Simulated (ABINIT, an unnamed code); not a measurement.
# SrCd2P2 (P-3m1): bands and cutoff in G0W0 with ABINIT

What does each rung of G0W0 on SrCd2P2 (P-3m1) cost, and what does it buy?

Program: ABINIT 10.8.3. Level of theory: LDA and many-body steps on it, plane waves. Results are calculated unless marked as measured.

## 1. Set-up

Symmetry: P-3m1, No. 164, trigonal system. Conventional cell: a = 4.360 Å, b = 4.360 Å, c = 7.312 Å, α = 90.00°, β = 90.00°, γ = 120.00°. Nearest to Sr lie 6 P at 3.13 Å. Nearest to Cd lie 4 P at 2.64 to 2.78 Å. Nearest to P lie 4 Cd at 2.64 to 2.78 Å and 3 Sr at 3.13 Å. Farther neighbours are not listed.

The cell and positions are those that the Materials Project relaxed with its own functionals (PBE, PBE+U or r2SCAN), kept fixed.

## 2. Empty states on the mesh, 3×3×2 mesh, 333 bands

This step: ABINIT 10.8.3; DFT, LDA, plane waves, norm-conserving pseudopotentials.

The sums over transitions need many empty states on a uniform mesh; this step solves for them.

run.abi reads:

```
acell 3*1.0 Angstrom
rprim 
  4.359522220972 0.000000000007 0.000000000000
  -2.179761110492 3.775456991721 0.000000000000
  0.000000000000 0.000000000000 7.311534070000
ntypat 3
znucl 38 48 15
natom 5
typat 1 2 2 3 3
xred 
  0.000000000000 0.000000000000 0.000000000000
  0.333333333333 0.666666666667 0.634871280000
  0.666666666667 0.333333333333 0.365128720000
  0.666666666667 0.333333333333 0.745674790000
  0.333333333333 0.666666666667 0.254325210000
pp_dirpath "pseudos"
pseudos "Sr.upf, Cd.upf, P.upf"
ecut 47
ngkpt 3 3 2
nshiftk 1
shiftk 0 0 0
kptopt 1
chksymbreak 0
iscf -2
irdden 1
istwfk *1
nband 333
nbdbuf 30
tolwfr 1e-09
nstep 60
prtvol 0
indata_prefix "in"
outdata_prefix "out"
tmpdata_prefix "tmp"
```

Command:

```console
$ OMP_NUM_THREADS=1 mpirun -n 6 abinit run.abi > log
```

Numbers of over 12 decimals in the logs are rounded to 6 here.

The program printed:

```text
.Version 10.8.3 of ABINIT. v10.8.2 released Aug 2026.

 Symmetries : space group P-3 m 1 (#164); Bravais hP (primitive hexag.)
[... echo of the input left out ...]
== DATASET  1 ==================================================================
-   mpi_nproc: 6, omp_nthreads: 1 (-1 if OMP is not activated)

--- !DatasetInfo
iteration_state: {dtset: 1, }
dimensions: {natom: 5, nkpt: 6, mband: 333, nsppol: 1, nspinor: 1, nspden: 1, mpw: 12546, }
cutoff_energies: {ecut:  47.0, pawecutdg:  -1.0, }
[...]
3.61736    3.62027    3.62027    3.62387    3.63691    3.63691    3.68397    3.68397
   3.68695    3.68843    3.69550    3.70186    3.71792    3.72192    3.72200    3.72491
   3.73056    3.73058    3.77042    3.77205    3.77314
 prteigrs : prtvol=0 or 1, do not print more k-points.

== END DATASET(S) ==============================================================
================================================================================

 -outvars: echo values of variables after computation  --------
            nband         333
             nkpt           6
          spgroup         164
 [... the other variables as echoed above ...]

 Calculation completed.
```

Run time: 7.2 min. Hardware: 6 MPI ranks of Intel Xeon at 2.60GHz (Ice Lake), shared host; peak memory 1 GiB.

Numbers from this step:

```
gap                                                           : 0.5089 eV
k of the valence top                                          : 0, 0, 0
k of the conduction bottom                                    : 0, 0, 0
least direct gap                                              : 0.5089 eV
k points computed                                             : 6
lowest point of the top converged band, above the valence top : 88.0857 eV
```

On this mesh the gap is 0.509 eV.

The density comes from a self-consistent run that is not shown.

## 3. Screening, 3×3×2 mesh, 64 bands, screening to 76.2 eV

The RPA dielectric matrix is built and inverted for each q.

This step: RPA screening on LDA, plane waves, norm-conserving pseudopotentials.

run.abi, as its differences from that of step 2:

```diff
@@ -23,10 +23,11 @@
 chksymbreak 0
-iscf -2
-irdden 1
 istwfk *1
-nband 333
-nbdbuf 30
-tolwfr 1e-09
-nstep 60
-prtvol 0
+occopt 1
+irdwfk 1
+optdriver 3
+nband 64
+ecuteps 2.8
+inclvkb 2
+awtr 1
+symchi 1
 indata_prefix "in"
```

Command:

```console
$ OMP_NUM_THREADS=1 mpirun -n 8 abinit run.abi > log
```

The program printed:

```text
.Version 10.8.3 of ABINIT. v10.8.2 released Aug 2026.

 Symmetries : space group P-3 m 1 (#164); Bravais hP (primitive hexag.)
[... echo of the input left out ...]
== DATASET  1 ==================================================================
-   mpi_nproc: 8, omp_nthreads: 1 (-1 if OMP is not activated)

--- !DatasetInfo
iteration_state: {dtset: 1, }
dimensions: {natom: 5, nkpt: 6, mband: 64, nsppol: 1, nspinor: 1, nspden: 1, mpw: 12546, }
cutoff_energies: {ecut:  47.0, pawecutdg:  -1.0, }
electrons: {nelect:   6.00000000E+01, charge:   0.00000000E+00, occopt:   1.00000000E+00, tsmear:   1.00000000E-02, }

 SCREENING: Calculation of the susceptibility and dielectric matrices

 Based on a program developped by R.W. Godby, V. Olevano, G. Onida, and L. Reining.
 Incorporated in ABINIT by V. Olevano, G.-M. Rignanese, and M. Torrent.
.Using double precision arithmetic ; gwpc =  8

[... cell and pseudopotentials left out ...]
--------------------------------------------------------------------------------

 ==== K-mesh for the wavefunctions ====
 Number of points in the irreducible wedge :     6
[... list of points left out ...]
 Together with 12 symmetry operations and time-reversal symmetry
 yields    18 points in the full Brillouin Zone.

 ==== Q-mesh for the screening function ====
 Number of points in the irreducible wedge :     6
[... list of points left out ...]
 Together with 12 symmetry operations and time-reversal symmetry
 yields    18 points in the full Brillouin Zone.

 setmesh: FFT mesh size selected  =    27x   27x   54
          total number of points  =        39366

 vcoul_init : cutoff-mode = AUXILIARY_FUNCTION
 q-points for optical limit:   1
     1)      0.000010    0.000020    0.000030

- screening: taking advantage of time-reversal symmetry
- Maximum band index for partially occupied states nbvw = 30
- Remaining bands to be divided among processors   nbcw = 34
- Number of bands treated by each node ~4

 Number of electrons calculated from density =   60.0000; Expected =   60.0000
 average of density, n =  0.073882
 r_s =    1.4784
 omega_plasma =   26.2195 [eV]

 calculating chi0 at frequencies [eV] :
  1    0.000000E+00    0.000000E+00
  2    0.000000E+00    2.621950E+01

--------------------------------------------------------------------------------
  q-point number  1        q = ( 0.000000, 0.000000, 0.000000) [r.l.u.]
--------------------------------------------------------------------------------
[... chi0 elements left out ...]
 For q-point:  0.000010 0.000020 0.000030
  dielectric constant =  95.7516
  dielectric constant without local fields = 104.0281

  Average fulfillment of the sum rule on Im[epsilon] for q-point    1 :     28.15  [%]
[... wings left out ...]
  q-point number  2        q = ( 0.333333, 0.000000, 0.000000) [r.l.u.]
--------------------------------------------------------------------------------
[... chi0 elements left out ...]
  Average fulfillment of the sum rule on Im[epsilon] for q-point    2 :     33.32  [%]

 [... 4 further q-points ...]
```

It took 20 s on 8 MPI ranks; peak memory 2.5 GiB; 2.7 min of CPU time.

Numbers from this step:

```
ε∞ with local fields, on this mesh, along the program's q direction : 95.75
the same without local fields                                       : 104.0
plasma frequency                                                    : 26.22 eV
plane waves in the screening matrix                                 : 161
```

Local fields lower ε∞ by 8 %. The value itself is an artefact of the mesh, where one narrow direct gap carries too much weight.

## 4. 64 bands, 76.2 eV

The self-energy is evaluated for the states that the input lists, and the levels follow from it, in one-shot runs by the linearised quasiparticle equation.

This step: G0W0 on LDA, plane waves, norm-conserving pseudopotentials.

run.abi, as its differences from that of step 3:

```diff
@@ -26,8 +26,15 @@
 irdwfk 1
-optdriver 3
+optdriver 4
 nband 64
+gwcalctyp 0
+ecutsigx 47
+symsigma 1
+nkptgw 1
+kptgw 
+  0.0000000000 0.0000000000 0.0000000000
+bdgw 
+  29 32
 ecuteps 2.8
-inclvkb 2
-awtr 1
-symchi 1
+irdscr 1
+ppmodel 1
 indata_prefix "in"
```

The program printed:

```text
.Version 10.8.3 of ABINIT. v10.8.2 released Aug 2026.

 Symmetries : space group P-3 m 1 (#164); Bravais hP (primitive hexag.)
[... echo of the input left out ...]
== DATASET  1 ==================================================================
-   mpi_nproc: 8, omp_nthreads: 1 (-1 if OMP is not activated)

--- !DatasetInfo
iteration_state: {dtset: 1, }
dimensions: {natom: 5, nkpt: 6, mband: 64, nsppol: 1, nspinor: 1, nspden: 1, mpw: 12546, }
cutoff_energies: {ecut:  47.0, pawecutdg:  -1.0, }
electrons: {nelect:   6.00000000E+01, charge:   0.00000000E+00, occopt:   1.00000000E+00, tsmear:   1.00000000E-02, }

 SIGMA: Calculation of the GW corrections

 Based on a program developped by R.W. Godby, V. Olevano, G. Onida, and L. Reining.
 Incorporated in ABINIT by V. Olevano, G.-M. Rignanese, and M. Torrent.
.Using double precision arithmetic ; gwpc =  8

[... cell and pseudopotentials left out ...]
--------------------------------------------------------------------------------

 ==== K-mesh for the wavefunctions ====
 Number of points in the irreducible wedge :     6
[... list of points left out ...]
 Together with 12 symmetry operations and time-reversal symmetry
 yields    18 points in the full Brillouin Zone.

 ==== Q-mesh for screening function ====
 Number of points in the irreducible wedge :     6
[... list of points left out ...]
 Together with 12 symmetry operations and time-reversal symmetry
 yields    18 points in the full Brillouin Zone.

 vcoul_init : cutoff-mode = AUXILIARY_FUNCTION
 q-points for optical limit:   1
     1)      0.000010    0.000020    0.000030
 setmesh: FFT mesh size selected  =    45x   45x   90
          total number of points  =       182250

 Number of electrons calculated from density =   60.0000; Expected =   60.0000
 average of density, n =  0.073882
 r_s =    1.4784
 omega_plasma =   26.2195 [eV]

 === KS Band Gaps ===
  >>>> For spin  1
   Minimum direct gap =   0.5089 [eV], located at k-point      :   0.0000  0.0000  0.0000
   Fundamental gap    =   0.5089 [eV], Top of valence bands at :   0.0000  0.0000  0.0000
                                       Bottom of conduction at :   0.0000  0.0000  0.0000
 SIGMA fundamental parameters:
 PLASMON POLE MODEL  1
 number of plane-waves for SigmaX                12505
 number of plane-waves for SigmaC and W            161
 number of plane-waves for wavefunctions         12505
 number of bands                                    64
 number of independent spin polarizations            1
 number of spinorial components                      1
 number of k-points in IBZ                           6
 number of q-points in IBZ                           6
 number of symmetry operations                      12
 number of k-points in BZ                           18
 number of q-points in BZ                           18
 number of frequencies for dSigma/dE                 9
 frequency step for dSigma/dE [eV]                0.25
 number of omega for Sigma on real axis              0
 max omega for Sigma on real axis  [eV]           0.00
 zcut for avoiding poles [eV]                     0.10

 EPSILON^-1 parameters (SCR file):
 dimension of the eps^-1 matrix on file            161
 dimension of the eps^-1 matrix used               161
 number of plane-waves for wavefunctions         12505
 number of bands                                    64
 number of q-points in IBZ                           6
 number of frequencies                               2
 number of real frequencies                          1
 number of imag frequencies                          1

 matrix elements of self-energy operator (all in [eV])

 Perturbative Calculation

--- !SelfEnergy_ee
iteration_state: {dtset: 1, }
kpoint     : [   0.000,    0.000,    0.000, ]
spin       : 1
KS_gap     :    0.509
QP_gap     :    1.252
Delta_QP_KS:    0.743
data: !SigmaeeData |
     Band     E0 <VxcDFT>   SigX SigC(E0)      Z dSigC/dE  Sig(E)    E-E0       E
       29   6.796 -13.067 -14.871   2.230   0.779  -0.284 -12.735   0.332   7.128
       30   6.796 -13.067 -14.871   2.230   0.779  -0.284 -12.735   0.332   7.128
       31   7.305 -10.816  -6.518  -2.948   0.796  -0.256  -9.742   1.074   8.379
       32   7.520 -12.469  -8.044  -2.728   0.798  -0.254 -11.116   1.354   8.874

== END DATASET(S) ==============================================================
================================================================================

 -outvars: echo values of variables after computation  --------
           etotal      0.0000000000E+00
            nband          64
             nkpt           6
          spgroup         164
 [... the other variables as echoed above ...]

 Calculation completed.
```

The job ended after 5.8 s (8 MPI ranks; peak memory 0.41 GiB; 45 s of CPU time).

This step gave:

* G0W0 gap on the points computed: 1.251 eV
* starting gap on the mesh: 0.5089 eV
* k of the valence top: 0, 0, 0
* k of the conduction bottom: 0, 0, 0
* Z at the valence top: 0.779
* Z at the conduction bottom: 0.796
* least direct G0W0 gap on the computed points: 1.251 eV

The gap on the mesh goes from 0.51 eV to 1.25 eV, a correction of +0.74 eV.

## 5. Screening, 3×3×2 mesh, 141 bands, screening to 141.5 eV

This step: RPA screening on LDA, plane waves, norm-conserving pseudopotentials.

run.abi, as its differences from that of step 4:

```diff
@@ -26,15 +26,8 @@
 irdwfk 1
-optdriver 4
-nband 64
-gwcalctyp 0
-ecutsigx 47
-symsigma 1
-nkptgw 1
-kptgw 
-  0.0000000000 0.0000000000 0.0000000000
-bdgw 
-  29 32
-ecuteps 2.8
-irdscr 1
-ppmodel 1
+optdriver 3
+nband 141
+ecuteps 5.2
+inclvkb 2
+awtr 1
+symchi 1
 indata_prefix "in"
```

The program printed:

```text
.Version 10.8.3 of ABINIT. v10.8.2 released Aug 2026.

 Symmetries : space group P-3 m 1 (#164); Bravais hP (primitive hexag.)
[... echo of the input left out ...]
== DATASET  1 ==================================================================
-   mpi_nproc: 8, omp_nthreads: 1 (-1 if OMP is not activated)

--- !DatasetInfo
iteration_state: {dtset: 1, }
dimensions: {natom: 5, nkpt: 6, mband: 141, nsppol: 1, nspinor: 1, nspden: 1, mpw: 12546, }
cutoff_energies: {ecut:  47.0, pawecutdg:  -1.0, }
electrons: {nelect:   6.00000000E+01, charge:   0.00000000E+00, occopt:   1.00000000E+00, tsmear:   1.00000000E-02, }

 SCREENING: Calculation of the susceptibility and dielectric matrices

 Based on a program developped by R.W. Godby, V. Olevano, G. Onida, and L. Reining.
 Incorporated in ABINIT by V. Olevano, G.-M. Rignanese, and M. Torrent.
.Using double precision arithmetic ; gwpc =  8

[... cell and pseudopotentials left out ...]
--------------------------------------------------------------------------------

 ==== K-mesh for the wavefunctions ====
 Number of points in the irreducible wedge :     6
[... list of points left out ...]
 Together with 12 symmetry operations and time-reversal symmetry
 yields    18 points in the full Brillouin Zone.

 ==== Q-mesh for the screening function ====
 Number of points in the irreducible wedge :     6
[... list of points left out ...]
 Together with 12 symmetry operations and time-reversal symmetry
 yields    18 points in the full Brillouin Zone.

 setmesh: FFT mesh size selected  =    30x   30x   60
          total number of points  =        54000

 vcoul_init : cutoff-mode = AUXILIARY_FUNCTION
 q-points for optical limit:   1
     1)      0.000010    0.000020    0.000030

- screening: taking advantage of time-reversal symmetry
- Maximum band index for partially occupied states nbvw = 30
- Remaining bands to be divided among processors   nbcw = 111
- Number of bands treated by each node ~13

 Number of electrons calculated from density =   60.0000; Expected =   60.0000
 average of density, n =  0.073882
 r_s =    1.4784
 omega_plasma =   26.2195 [eV]

 calculating chi0 at frequencies [eV] :
  1    0.000000E+00    0.000000E+00
  2    0.000000E+00    2.621950E+01

--------------------------------------------------------------------------------
  q-point number  1        q = ( 0.000000, 0.000000, 0.000000) [r.l.u.]
--------------------------------------------------------------------------------
[... chi0 elements left out ...]
 For q-point:  0.000010 0.000020 0.000030
  dielectric constant =  96.2407
  dielectric constant without local fields = 104.1342

  Average fulfillment of the sum rule on Im[epsilon] for q-point    1 :     52.73  [%]
[... wings left out ...]
  q-point number  2        q = ( 0.333333, 0.000000, 0.000000) [r.l.u.]
--------------------------------------------------------------------------------
[... chi0 elements left out ...]
  Average fulfillment of the sum rule on Im[epsilon] for q-point    2 :     57.05  [%]

 [... 4 further q-points ...]
```

It took 69 s on 8 MPI ranks; peak memory 3.4 GiB.

Numbers from this step:

```
ε∞ with local fields, on this mesh, along the program's q direction : 96.24
the same without local fields                                       : 104.1
plasma frequency                                                    : 26.22 eV
plane waves in the screening matrix                                 : 465
```

(Part 1 of 2 ends here.)

[Paths, hosts, dates, memory and timing lines, banners, echoed tables and standing remarks are left out of the program output.]

[Logs are printed without paths, hosts, clocks, repeated set-up lines and the standing remarks that a program may print on its own settings, such as how far it seeks lower states.]

[Runs of the session that timed out or met a known fault of the program may be left out.]

[Hosts, paths, dates, database ids (printed as entryN), source tags and the programs' standing remarks are cut or masked in the printed files.]

[G0W0 gaps are taken among the corrected bands and points alone; a level outside them can change the order at an edge.]

[Where the unnamed code stands beside ABINIT at settings called matched, ABINIT's density can come from a denser mesh and the files from another edition; pairs whose starting gaps differed by over 0.03 eV were left out, so agreement reads better than it is.]
